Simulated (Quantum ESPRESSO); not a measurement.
# BAs (F-43m): a volume series of phonon spectra, part 5 of 8

Aim: how the vibrations of BAs shift with volume, and the expansion that follows.

What experiment has found for this phase:
- volume expansion coefficient 11.55 1e-6/K near room temperature (given in “Basic Physical Properties of Cubic Boron Arsenide (three times its linear coefficient)”, 2019, arxiv:1911.11281)
- volume expansion coefficient 10.8 1e-6/K near room temperature (given in “Thermal expansion coefficients of high thermal conducting BAs and BP materials (three times its linear coefficient)”, 2019, arxiv:1906.04101)

Quantum ESPRESSO 7.5; DFT LDA, scalar-relativistic, plane waves, GBRV ultrasoft pseudopotentials.

So far. Step 4 (Ground state at this cell): On a basis chosen for the relaxed cell the pressure is -0.068 GPa, small enough for phonons. Step 5 (Zone-centre response): The Born charges sum to zero within 1.9e-4 e; the rest is removed before use. Acoustic frequencies in this log differ from zero by the error of the sum rule, which ph.x does not impose.

## (6) Forces on a displaced cell

One atom (for the harmonic constants) or a pair of atoms (for the cubic ones) is moved by a few hundredths of an ångström; the forces on all atoms give a column of force constants. The threshold is tight because the forces are small.

System of this step: BAs. The cell holds 54 atoms: 27 B and 27 As. Its edges and angles: a = 10.060 Å, b = 10.060 Å, c = 10.060 Å, α = 60.0°, β = 60.0°, γ = 60.0°. It derives from BAs, repeated 3×3×3.

Contents of disp-00002.in:

```
&CONTROL
  calculation = 'scf'
  prefix      = 'x'
  outdir      = './tmp'
  pseudo_dir  = './pseudo'
  tprnfor     = .true.
  disk_io     = 'none'
/
&SYSTEM
  ibrav       = 0
  nat         = 54
  ntyp        = 2
  ecutwfc     = 30.0
  ecutrho     = 180.0
  occupations = 'fixed'
  nbnd        = 110
/
&ELECTRONS
  conv_thr         = 1.0d-11
  mixing_beta      = 0.7
  electron_maxstep = 100
/
ATOMIC_SPECIES
 B      10.8100  B.upf
 As     74.9216  As.upf
CELL_PARAMETERS angstrom
     0.000000000    7.113782610    7.113782610
     7.113782610    0.000000000    7.113782610
     7.113782610    7.113782610    0.000000000
ATOMIC_POSITIONS crystal
 B      0.000000000   0.000000000   0.000000000
 B      0.333333333   0.000000000   0.000000000
 B      0.666666667   0.000000000   0.000000000
 B      0.000000000   0.333333333   0.000000000
 B      0.333333333   0.333333333   0.000000000
 B      0.666666667   0.333333333   0.000000000
 B      0.000000000   0.666666667   0.000000000
 B      0.333333333   0.666666667   0.000000000
 B      0.666666667   0.666666667   0.000000000
 B      0.000000000   0.000000000   0.333333333
 B      0.333333333   0.000000000   0.333333333
 B      0.666666667   0.000000000   0.333333333
 B      0.000000000   0.333333333   0.333333333
 B      0.333333333   0.333333333   0.333333333
 B      0.666666667   0.333333333   0.333333333
 B      0.000000000   0.666666667   0.333333333
 B      0.333333333   0.666666667   0.333333333
 B      0.666666667   0.666666667   0.333333333
 B      0.000000000   0.000000000   0.666666667
 B      0.333333333   0.000000000   0.666666667
 B      0.666666667   0.000000000   0.666666667
 B      0.000000000   0.333333333   0.666666667
 B      0.333333333   0.333333333   0.666666667
 B      0.666666667   0.333333333   0.666666667
 B      0.000000000   0.666666667   0.666666667
 B      0.333333333   0.666666667   0.666666667
 B      0.666666667   0.666666667   0.666666667
 As     0.085321324   0.083333333   0.083333333
 As     0.416666667   0.083333333   0.083333333
 As     0.750000000   0.083333333   0.083333333
 As     0.083333333   0.416666667   0.083333333
 As     0.416666667   0.416666667   0.083333333
 As     0.750000000   0.416666667   0.083333333
 As     0.083333333   0.750000000   0.083333333
 As     0.416666667   0.750000000   0.083333333
 As     0.750000000   0.750000000   0.083333333
 As     0.083333333   0.083333333   0.416666667
 As     0.416666667   0.083333333   0.416666667
 As     0.750000000   0.083333333   0.416666667
 As     0.083333333   0.416666667   0.416666667
 As     0.416666667   0.416666667   0.416666667
 As     0.750000000   0.416666667   0.416666667
 As     0.083333333   0.750000000   0.416666667
 As     0.416666667   0.750000000   0.416666667
 As     0.750000000   0.750000000   0.416666667
 As     0.083333333   0.083333333   0.750000000
 As     0.416666667   0.083333333   0.750000000
 As     0.750000000   0.083333333   0.750000000
 As     0.083333333   0.416666667   0.750000000
 As     0.416666667   0.416666667   0.750000000
 As     0.750000000   0.416666667   0.750000000
 As     0.083333333   0.750000000   0.750000000
 As     0.416666667   0.750000000   0.750000000
 As     0.750000000   0.750000000   0.750000000
K_POINTS automatic
 3 3 3 0 0 0
```

The run is started by

```bash
OMP_NUM_THREADS=1 mpirun -n 4 pw.x -nk 4 -in disp-00002.in > disp-00002.out
```

The log of the run:

```text
[banner, memory and clock lines left out]
Program PWSCF v.7.5

     Message from routine setup:
     using ibrav=0 with symmetry is DISCOURAGED, use correct ibrav instead

     G-vector sticks info

     bravais-lattice index     =            0
     lattice parameter (alat)  =      19.0114  a.u.
     unit-cell volume          =    4858.7926 (a.u.)^3
     number of atoms/cell      =           54
     number of atomic types    =            2
     number of electrons       =       216.00
     number of Kohn-Sham states=          110
     kinetic-energy cutoff     =      30.0000  Ry
     charge density cutoff     =     180.0000  Ry
     scf convergence threshold =      1.0E-11
     mixing beta               =       0.7000
     number of iterations used =            8  plain     mixing
     Exchange-correlation= SLA  PZ   NOGX NOGC
                           (   1   1   0   0   0   0   0)

     celldm(1)=  19.011416  celldm(2)=   0.000000  celldm(3)=   0.000000
     celldm(4)=   0.000000  celldm(5)=   0.000000  celldm(6)=   0.000000

     crystal axes: (cart. coord. in units of alat)
               a(1) = (   0.000000   0.707107   0.707107 )
               a(2) = (   0.707107   0.000000   0.707107 )
               a(3) = (   0.707107   0.707107   0.000000 )

     reciprocal axes: (cart. coord. in units 2 pi/alat)
               b(1) = ( -0.707107  0.707107  0.707107 )
               b(2) = (  0.707107 -0.707107  0.707107 )
               b(3) = (  0.707107  0.707107 -0.707107 )

     PseudoPot. # 1 for B  read from file:
     ./pseudo/B.upf
     Pseudo is Ultrasoft + core correction, Zval =  3.0
     Using radial grid of  781 points,  4 beta functions with:
                l(1) =   0
                l(2) =   0
                l(3) =   1
                l(4) =   1
     Q(r) pseudized with  8 coefficients,  rinner =    1.100   1.100   1.100

     PseudoPot. # 2 for As read from file:
     ./pseudo/As.upf
     Pseudo is Ultrasoft + core correction, Zval =  5.0
     Using radial grid of  875 points,  6 beta functions with:
                l(1) =   0
                l(2) =   0
                l(3) =   1
                l(4) =   1
                l(5) =   2
                l(6) =   2
     Q(r) pseudized with  8 coefficients,  rinner =    1.300   1.300   1.300
                                                       1.300   1.300

     atomic species   valence    mass     pseudopotential
     B                 3.00    10.81000     B ( 1.00)
     As                5.00    74.92160     As( 1.00)

      2 Sym. Ops. (no inversion) found

   Cartesian axes

     site n.     atom                  positions (alat units)
         1        B      tau(   1) = (   0.0000000   0.0000000   0.0000000  )
         2        B      tau(   2) = (   0.0000000   0.2357023   0.2357023  )
         3        B      tau(   3) = (   0.0000000   0.4714045   0.4714045  )
         4        B      tau(   4) = (   0.2357023   0.0000000   0.2357023  )
         5        B      tau(   5) = (   0.2357023   0.2357023   0.4714045  )
         6        B      tau(   6) = (   0.2357023   0.4714045   0.7071068  )
         7        B      tau(   7) = (   0.4714045   0.0000000   0.4714045  )
         8        B      tau(   8) = (   0.4714045   0.2357023   0.7071068  )
         9        B      tau(   9) = (   0.4714045   0.4714045   0.9428090  )
        10        B      tau(  10) = (   0.2357023   0.2357023   0.0000000  )
        11        B      tau(  11) = (   0.2357023   0.4714045   0.2357023  )
        12        B      tau(  12) = (   0.2357023   0.7071068   0.4714045  )
        13        B      tau(  13) = (   0.4714045   0.2357023   0.2357023  )
        14        B      tau(  14) = (   0.4714045   0.4714045   0.4714045  )
        15        B      tau(  15) = (   0.4714045   0.7071068   0.7071068  )
        16        B      tau(  16) = (   0.7071068   0.2357023   0.4714045  )
[...]
20        B      tau(  20) = (   0.4714045   0.7071068   0.2357023  )
        21        B      tau(  21) = (   0.4714045   0.9428090   0.4714045  )
        22        B      tau(  22) = (   0.7071068   0.4714045   0.2357023  )
        23        B      tau(  23) = (   0.7071068   0.7071068   0.4714045  )
        24        B      tau(  24) = (   0.7071068   0.9428090   0.7071068  )
        25        B      tau(  25) = (   0.9428090   0.4714045   0.4714045  )
        26        B      tau(  26) = (   0.9428090   0.7071068   0.7071068  )
        27        B      tau(  27) = (   0.9428090   0.9428090   0.9428090  )
        28        As     tau(  28) = (   0.1178511   0.1192569   0.1192569  )
        29        As     tau(  29) = (   0.1178511   0.3535534   0.3535534  )
        30        As     tau(  30) = (   0.1178511   0.5892557   0.5892557  )
        31        As     tau(  31) = (   0.3535534   0.1178511   0.3535534  )
        32        As     tau(  32) = (   0.3535534   0.3535534   0.5892557  )
        33        As     tau(  33) = (   0.3535534   0.5892557   0.8249579  )
        34        As     tau(  34) = (   0.5892557   0.1178511   0.5892557  )
        35        As     tau(  35) = (   0.5892557   0.3535534   0.8249579  )
        36        As     tau(  36) = (   0.5892557   0.5892557   1.0606602  )
        37        As     tau(  37) = (   0.3535534   0.3535534   0.1178511  )
        38        As     tau(  38) = (   0.3535534   0.5892557   0.3535534  )
        39        As     tau(  39) = (   0.3535534   0.8249579   0.5892557  )
        40        As     tau(  40) = (   0.5892557   0.3535534   0.3535534  )
        41        As     tau(  41) = (   0.5892557   0.5892557   0.5892557  )
        42        As     tau(  42) = (   0.5892557   0.8249579   0.8249579  )
        43        As     tau(  43) = (   0.8249579   0.3535534   0.5892557  )
[...]
47        As     tau(  47) = (   0.5892557   0.8249579   0.3535534  )
        48        As     tau(  48) = (   0.5892557   1.0606602   0.5892557  )
        49        As     tau(  49) = (   0.8249579   0.5892557   0.3535534  )
        50        As     tau(  50) = (   0.8249579   0.8249579   0.5892557  )
        51        As     tau(  51) = (   0.8249579   1.0606602   0.8249579  )
        52        As     tau(  52) = (   1.0606602   0.5892557   0.5892557  )
        53        As     tau(  53) = (   1.0606602   0.8249579   0.8249579  )
        54        As     tau(  54) = (   1.0606602   1.0606602   1.0606602  )

     number of k points=    10
                       cart. coord. in units 2pi/alat
        k(    1) = (   0.0000000   0.0000000   0.0000000), wk =   0.0740741
[...]
iteration # 10     ecut=    30.00 Ry     beta= 0.70
     Davidson diagonalization with overlap
     ethr =  1.02E-09,  avg # of iterations =  3.2

     total energy              =   -1247.14788963 Ry
     estimated scf accuracy    <       0.00000018 Ry

     iteration # 11     ecut=    30.00 Ry     beta= 0.70
     Davidson diagonalization with overlap
     ethr =  8.34E-11,  avg # of iterations =  4.5

     total energy              =   -1247.14788966 Ry
     estimated scf accuracy    <       0.00000005 Ry

     iteration # 12     ecut=    30.00 Ry     beta= 0.70
     Davidson diagonalization with overlap
     ethr =  2.13E-11,  avg # of iterations =  4.7

     total energy              =   -1247.14788969 Ry
     estimated scf accuracy    <       0.00000002 Ry

     iteration # 13     ecut=    30.00 Ry     beta= 0.70
     Davidson diagonalization with overlap
     ethr =  1.05E-11,  avg # of iterations =  2.0

     total energy              =   -1247.14788969 Ry
     estimated scf accuracy    <       0.00000001 Ry

     iteration # 14     ecut=    30.00 Ry     beta= 0.70
     Davidson diagonalization with overlap
     ethr =  6.03E-12,  avg # of iterations =  2.2

     total energy              =   -1247.14788969 Ry
     estimated scf accuracy    <          5.7E-10 Ry

     iteration # 15     ecut=    30.00 Ry     beta= 0.70
     Davidson diagonalization with overlap
     ethr =  2.63E-13,  avg # of iterations =  6.0

     total energy              =   -1247.14788969 Ry
     estimated scf accuracy    <          3.6E-11 Ry

     iteration # 16     ecut=    30.00 Ry     beta= 0.70
     Davidson diagonalization with overlap
     ethr =  1.00E-13,  avg # of iterations =  3.8

     total energy              =   -1247.14788969 Ry
     estimated scf accuracy    <          1.6E-10 Ry

     iteration # 17     ecut=    30.00 Ry     beta= 0.70
     Davidson diagonalization with overlap
     ethr =  1.00E-13,  avg # of iterations =  1.7

     total energy              =   -1247.14788969 Ry
     estimated scf accuracy    <          4.2E-11 Ry

     iteration # 18     ecut=    30.00 Ry     beta= 0.70
     Davidson diagonalization with overlap
     ethr =  1.00E-13,  avg # of iterations =  1.0

     End of self-consistent calculation

          k = 0.0000 0.0000 0.0000 ( 13539 PWs)   bands (ev):

    -6.9302  -5.1905  -5.1821  -5.1807  -5.1806  -5.1806  -5.1806  -5.1792
    -5.1714  -4.5615  -4.5548  -4.5540  -4.5540  -4.5531  -4.5465  -3.0558
    -3.0509  -3.0501  -3.0487  -3.0487  -3.0480  -3.0480  -3.0473  -3.0472
    -3.0458  -3.0451  -3.0403   0.7678   0.7821   0.7832   0.7833   0.7839
     0.7841   0.7841   0.7843   0.7848   0.7849   0.7861   0.8000   1.8276
     1.8315   1.8348   1.8349   1.8349   1.8349   1.8381   1.8421   2.4174
     2.4194   2.4238   2.4249   2.4253   2.4258   2.4258   2.4262   2.4266
     2.4277   2.4321   2.4341   2.7145   2.7202   2.7217   2.7218   2.7233
     2.7292   5.1279   5.1345   5.1354   5.1370   5.1375   5.1376   5.1376
     5.1377   5.1382   5.1398   5.1407   5.1469   5.5451   5.5486   5.5520
     5.5530   5.5536   5.5540   5.5540   5.5543   5.5550   5.5559   5.5595
     5.5633   7.1073   7.1229   7.1245   7.1249   7.1270   7.1273   7.1274
     7.1275   7.1276   7.1276   7.1277   7.1281   7.1301   7.1304   7.1324
     7.1483   8.6600   8.6652   8.6707   9.8725   9.8751

          k = 0.2357 0.2357-0.2357 ( 13473 PWs)   bands (ev):

    -6.7242  -6.1197  -5.3501  -5.3459  -5.3420  -5.1359  -5.1318  -5.1276
    -4.6631  -4.6597  -4.6563  -4.1970  -3.8669  -3.8641  -3.8615  -3.7036
    -3.6999  -3.6962  -3.0462  -3.0421  -3.0416  -3.0415  -3.0410  -3.0370
[...]
7.6434   7.6505   8.2932   8.3010  10.2582  10.2605

          k = 0.4714 0.0000-0.0000 ( 13496 PWs)   bands (ev):

[...]
7.6826   7.6854   7.6857   7.6881   9.8086  10.4564

          k =-0.0000-0.4714 0.4714 ( 13476 PWs)   bands (ev):

[...]
7.0536   7.3191   7.3193   8.2873  10.1422  11.1150

          k =-0.2357 0.2357 0.2357 ( 13473 PWs)   bands (ev):

[...]
7.6460   7.6501   8.2966   8.3012  10.2578  10.2618

          k = 0.2357 0.2357 0.2357 ( 13473 PWs)   bands (ev):

[...]
7.6437   7.6477   8.2930   8.2973  10.2576  10.2615

          k = 0.0000 0.4714-0.0000 ( 13496 PWs)   bands (ev):

[...]
7.6799   7.6847   7.6860   7.6932   9.8086  10.4563

          k = 0.0000-0.4714-0.4714 ( 13476 PWs)   bands (ev):

[...]
7.0536   7.3152   7.3234   8.2872  10.1424  11.1450

          k =-0.4714 0.0000-0.4714 ( 13476 PWs)   bands (ev):

[...]
7.0514   7.3181   7.3232   8.2839  10.1407  11.1197

          k = 0.4714 0.0000-0.4714 ( 13476 PWs)   bands (ev):

[...]
1.0483   1.0517   1.4701   1.4743   2.0932   2.0940   2.0960   2.1005
     2.5968   2.8985   2.9027   3.4642   3.4658   3.4684   3.4695   3.7801
     3.8082   3.8131   3.8699   3.8728   4.0120   4.0533   4.0568   4.1322
     4.1344   4.4143   4.4174   4.4198   4.4231   4.5470   4.5511   4.5974
     4.6040   4.6056   4.6068   4.6300   4.7788   4.7806   4.7815   4.7830
     5.2057   5.2108   5.3326   5.3354   5.5581   5.5643   5.6522   5.6545
     5.8348   5.8407   5.8443   5.8452   5.8478   6.3315   6.3343   6.3356
     6.3396   6.5467   6.5529   6.7197   6.9625   6.9701   6.9814   6.9881
     7.0561   7.3154   7.3203   8.2906  10.1439  11.1481

     highest occupied, lowest unoccupied level (ev):     8.6707    9.8086

!    total energy              =   -1247.14788969 Ry
     estimated scf accuracy    <          5.9E-12 Ry

     The total energy is the sum of the following terms:
     one-electron contribution =     184.49827458 Ry
     hartree contribution      =      33.14968891 Ry
     xc contribution           =    -922.68210285 Ry
     ewald contribution        =    -542.11375034 Ry

     convergence has been achieved in  18 iterations

     Forces acting on atoms (cartesian axes, Ry/au):

     atom    1 type  1   force =     0.00237027    0.00351075    0.00351075
     atom    2 type  1   force =    -0.00267805    0.00375638    0.00375638
     atom    3 type  1   force =    -0.00000018    0.00005353    0.00005353
     atom    4 type  1   force =    -0.00002265    0.00112211    0.00110137
     atom    5 type  1   force =    -0.00000944   -0.00008847   -0.00005140
     atom    6 type  1   force =     0.00000957   -0.00005082   -0.00008632
     atom    7 type  1   force =     0.00002327    0.00020756    0.00003164
     atom    8 type  1   force =     0.00000144   -0.00007934   -0.00007637
     atom    9 type  1   force =    -0.00002134    0.00003074    0.00020878
     atom   10 type  1   force =    -0.00002265    0.00110137    0.00112211
     atom   11 type  1   force =    -0.00000944   -0.00005140   -0.00008847
     atom   12 type  1   force =     0.00000957   -0.00008632   -0.00005082
     atom   13 type  1   force =    -0.00006014   -0.00001352   -0.00001352
     atom   14 type  1   force =     0.00000017   -0.00002399   -0.00002399
     atom   15 type  1   force =     0.00006009   -0.00001407   -0.00001407
     atom   16 type  1   force =    -0.00007338   -0.00000435    0.00000943
[...]
atom   47 type  2   force =    -0.00028492   -0.00027710    0.00023160
     atom   48 type  2   force =     0.00000017    0.00007238    0.00007220
     atom   49 type  2   force =     0.00000212   -0.00005216   -0.00005553
     atom   50 type  2   force =    -0.00000043    0.00001731    0.00004438
     atom   51 type  2   force =    -0.00000038    0.00004375    0.00001766
     atom   52 type  2   force =     0.00006932    0.00000302    0.00000302
     atom   53 type  2   force =    -0.00000018    0.00001750    0.00001750
     atom   54 type  2   force =    -0.00006875    0.00000349    0.00000349

     Total force =     0.018101     Total SCF correction =     0.000001
     Message from routine punch:
     Nothing written, as per user request (disk_io='none')
```

Elapsed: 9.1 min, on 4 MPI ranks of Arm Neoverse V1, shared host; 36 min of CPU time.

This step gave:

- gap on the k-mesh: 1.138 eV

Force (size) by element, in eV/Å:

| element | atoms | mean | spread (r.m.s.) | least | largest |
| --- | --- | --- | --- | --- | --- |
| B | 27 | 0.016 | 0.038 | 0.000 | 0.153 |
| As | 27 | 0.023 | 0.076 | 0.001 | 0.407 |

The atoms with the largest values:

| atom | x, y, z (Å) | force (eV/Å) |
| --- | --- | --- |
| As28 | 1.19, 1.20, 1.20 | 0.008, -0.288, -0.288 |
| B2 | 0.00, 2.37, 2.37 | -0.069, 0.097, 0.097 |
| B1 | 0.00, 0.00, 0.00 | 0.061, 0.090, 0.090 |
| B4 | 2.37, 0.00, 2.37 | -0.001, 0.029, 0.028 |
| B10 | 2.37, 2.37, 0.00 | -0.001, 0.028, 0.029 |
| As29 | 1.19, 3.56, 3.56 | -0.006, 0.020, 0.020 |
| As30 | 1.19, 5.93, 5.93 | 0.006, 0.019, 0.019 |
| As31 | 3.56, 1.19, 3.56 | 0.014, -0.013, 0.012 |

At this level the gap is 1.14 eV on the k-mesh of the self-consistent run, which can miss the band edges.

## (7) A displaced supercell

One atom (for the harmonic constants) or a pair of atoms (for the cubic ones) is moved by a few hundredths of an ångström; the forces on all atoms give a column of force constants. The threshold is tight because the forces are small.

disp-00001.in, as its differences from disp-00002.in of step 6:

```diff
@@ -30,3 +30,3 @@
 ATOMIC_POSITIONS crystal
- B      0.000000000   0.000000000   0.000000000
+ B      0.001987991   0.000000000   0.000000000
  B      0.333333333   0.000000000   0.000000000
@@ -57,3 +57,3 @@
  B      0.666666667   0.666666667   0.666666667
- As     0.085321324   0.083333333   0.083333333
+ As     0.083333333   0.083333333   0.083333333
  As     0.416666667   0.083333333   0.083333333
```

The run is started by

```bash
OMP_NUM_THREADS=1 mpirun -n 4 pw.x -nk 4 -in disp-00001.in > disp-00001.out
```

The log of the run:

```text
[banner, memory and clock lines left out]
Program PWSCF v.7.5

     Message from routine setup:
     using ibrav=0 with symmetry is DISCOURAGED, use correct ibrav instead

     G-vector sticks info

     bravais-lattice index     =            0
     lattice parameter (alat)  =      19.0114  a.u.
     unit-cell volume          =    4858.7926 (a.u.)^3
     number of atoms/cell      =           54
     number of atomic types    =            2
     number of electrons       =       216.00
[...]
atom    1 type  1   force =    -0.00036952   -0.00959901   -0.00959901
     atom    2 type  1   force =     0.00022828    0.00032045    0.00032045
     atom    3 type  1   force =    -0.00022442    0.00030590    0.00030590
[...]
atom   53 type  2   force =     0.00008256   -0.00001371   -0.00001371
     atom   54 type  2   force =     0.00000008   -0.00002401   -0.00002401

     Total force =     0.016045     Total SCF correction =     0.000001
     Message from routine punch:
     Nothing written, as per user request (disk_io='none')
[key lines of the parts left out:]
!    total energy              =   -1247.14793449 Ry
convergence has been achieved in  17 iterations
```

The job ended after 9.1 min (4 MPI ranks).

(Part 5 of 8 ends here.)

[Logs are printed without paths, hosts, clocks, repeated set-up lines and the standing remarks that a program may print on its own settings, such as how far it seeks lower states.]

[Hosts, paths, dates, database ids (printed as entryN), source tags and the programs' standing remarks are cut or masked in the printed files.]

[A step with changed settings may run another functional than the one named; its input shows which.]

[Of the runs on displaced cells, only some may be shown.]
